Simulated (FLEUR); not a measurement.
Records of electronic-structure calculations.

## Collinear magnetic orders of CeZn with FLEUR

It takes space group Pm-3m (No. 221, cubic). Conventional cell: a = 3.700 Å, b = 3.700 Å, c = 3.700 Å, α = 90.00°, β = 90.00°, γ = 90.00°. Ce has 8 Zn at 3.20 Å nearest. Zn has 8 Ce at 3.20 Å nearest. Farther neighbours are not listed.

```
Ce Zn
1.0
     3.70000    0.00000    0.00000
     0.00000    3.70000    0.00000
     0.00000    0.00000    3.70000
Ce Zn
1 1
Direct
  0.50000 0.50000 0.50000
  0.00000 0.00000 0.00000
```

| Quantity | Value |
| --- | --- |
| method | PBE with U = 6 eV on Ce f; all-electron FLAPW, Dirac cores, scalar-relativistic bands (and 1 further level or step) |
| program | FLEUR MaX-R8.1 |
| settings of one run | kmax 3.6 1/bohr, gmax 10.8 1/bohr, muffin tin radii Ce: 2.8, Zn: 2.8 bohr, lmax Ce: [10, 8], Zn: [10, 8], hist occupations, smearing width 0.08 eV, mixer Anderson, mixing 0.05, max iterations 130, stop 0.0001 me/bohr³, collinear spin, 6×6×6 k-mesh, double counting FLL, mesh matched on, seeded occupations whole cubic f orbitals, Hund's first rule, starting moments 1 0 μB |
| cost | 4 runs, 3.8 min in all on 4 MPI ranks of Arm Neoverse V1, shared host (the runs of this entry) |
| notes | The run is spin-polarised, with a total moment of 1.21 μB a cell. Known weakness: open f shell state may not be lowest. The f shell was seeded by Hund’s rules, so the run need not end in the lowest state; crystal-field states that mix several m can carry less. This is the lowest of 3 finished starts, no proof of the ground state. |
| lowest state found | ferromagnetic (initial ferro +) |
| largest site spin moment | 1.07 μB |
| next finished state | antiferromagnetic, 0.392 meV a seeded atom higher |
| orbital moment on the atom of largest spin, along its spin (spin–orbit run) | -2.90 μB |
| spin plus orbital moment | Ce 1.75 μB |

The lowest state found is ferromagnetic, reached from the start ferro +, with moments up to 1.07 μB. The two lowest states lie so close that the mesh, the functional or spin–orbit coupling could swap them.

[Logs and program files are shortened in this print: banners, set-up blocks, solver, clock and traceback lines can be left out without a mark of their own.]

[Logs are printed without paths, hosts, clocks, repeated set-up lines and the standing remarks that a program may print on its own settings, such as how far it seeks lower states.]

[Hosts, paths, dates, database ids (printed as entryN), source tags and the programs' standing remarks are cut or masked in the printed files.]

[Where a cell is said to come from a database of computed structures, the database is the Materials Project.]
